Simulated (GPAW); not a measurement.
# ZnSe (Stilleite): changed settings of a GW run in GPAW, part 2 of 2

Aim: change inputs of a GW run on ZnSe (Stilleite) and see what moves.

GPAW 26.7.0; LDA and many-body steps on it, plane waves. Known limits of the many-body steps: not at the basis limit; no spin-orbit coupling; coarse k mesh.

So far. Step 3 (Fit frequency of the plasmon pole): Against G0W0 in GPAW (4×4×4 mesh, 144 bands, screening to 125 eV, Godby-Needs plasmon pole), the gap moves by −0.005 eV. Step 5 (Wider window of levels): Against G0W0 in GPAW (4×4×4 mesh, 144 bands, screening to 125 eV, Godby-Needs plasmon pole), the gap moves by +0.000 eV.

### 7. Response cutoff of 2 eV

Level of this step: G0W0 on LDA, plane waves, PAW (GPAW).

The input, run.py:

```python
import json
import numpy as np
from gpaw.mpi import world
from gpaw.response.g0w0 import G0W0

gw = G0W0('full.gpw',
    filename='gw',
    kpts=[0],
    bands=(7, 11),
    ecut=2,
    nbands=29,
    integrate_gamma='WS',
    ppa=True)
gw.calculate()
res = {mode: {k: v for k, v in r.items() if k != 'sigma_eskwn'}
       for mode, r in gw.all_results.items()}

if world.rank == 0:
    with open('result.json', 'w') as f:
        json.dump(res, f, default=lambda x: x.tolist())
```

Command:

```
> mpirun -n 4 gpaw python run.py
```

Numbers of over 12 decimals in the logs are rounded to 6 here.

What it wrote:

```text
Using integrator: PointIntegrator
FrequencyGridDescriptor(from 0.000+0.000j to 0.000+27.211j eV, 2 points)
Nonperiodic BCs:  [False False False]
Using integrator: PointIntegrator
FrequencyGridDescriptor(from 0.000+0.000j to 0.000+27.211j eV, 2 points)
Nonperiodic BCs:  [False False False]
  ___  _ _ _
 |   || | | |
 | | || | | |
 |__ ||_____|
 |___|

BZ k-points: Symmetries present (total): 24

  [... matrices ...]
64 k-points: 4 x 4 x 4 Monkhorst-Pack grid + [1/8,1/8,1/8]
8 k-points in the irreducible part of the Brillouin zone
       k-points in crystal coordinates                weights
   0:     0.00000000    0.00000000    0.00000000          1/64
   1:     0.25000000    0.25000000    0.00000000          6/64
   2:     0.25000000    0.25000000    0.25000000          8/64
[...]
6:     0.50000000    0.50000000    0.25000000         24/64
   7:     0.50000000    0.50000000    0.50000000          4/64

Distributing spins, k-points and bands (1 x 1 x 4) over 4 processes
Number of blocks: 1

Quasi particle states:
k-points (IBZ indices): [0]
Band range: (7, 11)
  [... matrices ...]
Computational parameters:
Plane wave cut-off: 2 eV
Number of bands: 29
Coulomb cutoff: None
Broadening: 0.1 eV

fxc modes: GW
Kernel: RPA
Using Godby-Needs plasmon-pole approximation:
  Fitting energy: i*E0, E0 = 1.000 Hartree
Summing all q:

Calculating screened Coulomb potential
No Coulomb truncation
FrequencyGridDescriptor(from 0.000+0.000j to 0.000+27.211j eV, 2 points)
Removing empty qpoint cache files...

Calculating chi0 body with:
    Ground state adapter containing:
    Number of spins: 1
    Number of kpoints: 64
    Number of irreducible kpoints: 8
    Number of completely occupied states: 9
    Number of partially occupied states: 9
    Occupied states memory: 1.8984375 M / cpu

    Linear response parametrization:
    q_c: [0.0, 0.0, 0.0]
    Number of frequency points: 2
    Planewave cutoff: 2.0
    Number of bands: 29
    Number of planewaves: 1
    Broadening (eta): 1e-06
    comm.size: 4
    kncomm.size: 4
    blockcomm.size: 1

    Memory estimate of potentially large arrays:
        chi0_wGG: 3.0517578125e-05 M / cpu
Integrating chi0 body.

Symmetries of q_c:
    Direct symmetries (Uq -> q): 24
    Indirect symmetries (TUq -> q): 24
In total 48 allowed symmetries.

  [... matrices ...]
8 groups of equivalent kpoints. 87.5% reduction.

Integral kind: response function
Integrating chi0 head and wings.

Symmetries of q_c:
    Direct symmetries (Uq -> q): 24
    Indirect symmetries (TUq -> q): 24
In total 48 allowed symmetries.

  [... matrices ...]
8 groups of equivalent kpoints. 87.5% reduction.

Integral kind: response function wings

Calculating chi0 body with:
    Ground state adapter containing:
    Number of spins: 1
    Number of kpoints: 64
    Number of irreducible kpoints: 8
    Number of completely occupied states: 9
    Number of partially occupied states: 9
    Occupied states memory: 1.8984375 M / cpu

    Linear response parametrization:
    q_c: [0.25, 0.25, 0.0]
    Number of frequency points: 2
    Planewave cutoff: 2.0
    Number of bands: 29
    Number of planewaves: 1
    Broadening (eta): 1e-06
    comm.size: 4
    kncomm.size: 4
    blockcomm.size: 1

    Memory estimate of potentially large arrays:
        chi0_wGG: 3.0517578125e-05 M / cpu
Integrating chi0 body.

Symmetries of q_c:
    Direct symmetries (Uq -> q): 4
    Indirect symmetries (TUq -> q): 4
In total 8 allowed symmetries.

  [... matrices ...]
18 groups of equivalent kpoints. 71.875% reduction.

Integral kind: response function

[... 2 further calls ...]

--- the script ended with ---
ValueError: zero-size array to reduction operation maximum which has no identity
```

Run time: 14 s. Hardware: 4 MPI ranks of Arm Neoverse V1, shared host; peak memory 1 GiB.

The run stopped with an error after 14 s.

The program's words: ValueError: zero-size array to reduction operation maximum which has no identity

The fault put into this input: response cutoff of 2 eV.

### 8. Unknown kernel

This step: G0W0 with a vertex from the B3LYP kernel on LDA, plane waves, PAW.

run.py: that of step 7 with these lines changed.

```diff
@@ -9,6 +9,7 @@
     bands=(7, 11),
-    ecut=2,
-    nbands=29,
+    ecut=125,
+    nbands=144,
     integrate_gamma='WS',
-    ppa=True)
+    ppa=True,
+    xc='B3LYP')
 gw.calculate()
```

Command:

```
> mpirun -n 4 gpaw python run.py
```

What it wrote:

```text
Using integrator: PointIntegrator
FrequencyGridDescriptor(from 0.000+0.000j to 0.000+27.211j eV, 2 points)
Nonperiodic BCs:  [False False False]
Using integrator: PointIntegrator
FrequencyGridDescriptor(from 0.000+0.000j to 0.000+27.211j eV, 2 points)
Nonperiodic BCs:  [False False False]

--- the script ended with ---
AttributeError: 'XCFlags' object has no attribute 'xc'
```

It took 12 s on 4 MPI ranks; peak memory 0.55 GiB.

The run stopped with an error after 12 s.

The program's words: AttributeError: 'XCFlags' object has no attribute 'xc'

The fault put into this input: unknown kernel.

### 9. Side by side

Times are wall times on 4 MPI ranks of Arm Neoverse V1, shared host, good to a factor of about two.

```csv
run,mesh,bands,screening cutoff (eV),DFT gap (eV),gap on the mesh (eV),direct (eV),time
base,4×4×4,144,125,1.045,2.331,2.331,30 s
fit frequency of the plasmon pole,4×4×4,144,125,1.045,2.326,2.326,29 s
low response cutoff,4×4×4,144,20,1.045,2.407,2.407,23 s
wider window of levels,4×4×4,144,125,1.045,2.331,2.331,41 s
fewer bands,4×4×4,13,125,1.045,2.787,2.787,6.7 s
```

### 10. Summary of results

```
base                              : 2.331 eV
fit frequency of the plasmon pole : 2.326 eV
low response cutoff               : 2.407 eV
wider window of levels            : 2.331 eV
fewer bands                       : 2.787 eV
known limits                      : not at the basis limit; no spin-orbit coupling; coarse k mesh
```

**Reading.** Fit frequency of the plasmon pole: −0.005 eV against base (keys changed: E0). Low response cutoff: +0.076 eV against base (keys changed: ecut_chi). Wider window of levels: no change against base (keys changed: bands). Fewer bands: +0.455 eV against base (keys changed: nbands). Bands and cutoff are finite, so the gap is not at the basis limit. The miss can reach some tenths of an eV and take either sign; the mesh is an error of its own. These stock PAW sets were not made for GW; the filled d or f shell of Se lies in the frozen core, which bears on start and correction. In the G0W0 runs levels were corrected at 1 k point alone, so a gap called «on the mesh» is the least over those, and an edge elsewhere would be missed. The 4×4×4 mesh is coarse for this cell, which bears on the long-range parts of exchange and screening. The many-body steps are scalar-relativistic: spin-orbit coupling is not in them.

[Paths, hosts, dates, memory and timing lines, banners, echoed tables and standing remarks are left out of the program output.]

[Logs are printed without paths, hosts, clocks, repeated set-up lines and the standing remarks that a program may print on its own settings, such as how far it seeks lower states.]

[Runs of the session that timed out or met a known fault of the program may be left out.]

[Hosts, paths, dates, database ids (printed as entryN), source tags and the programs' standing remarks are cut or masked in the printed files.]
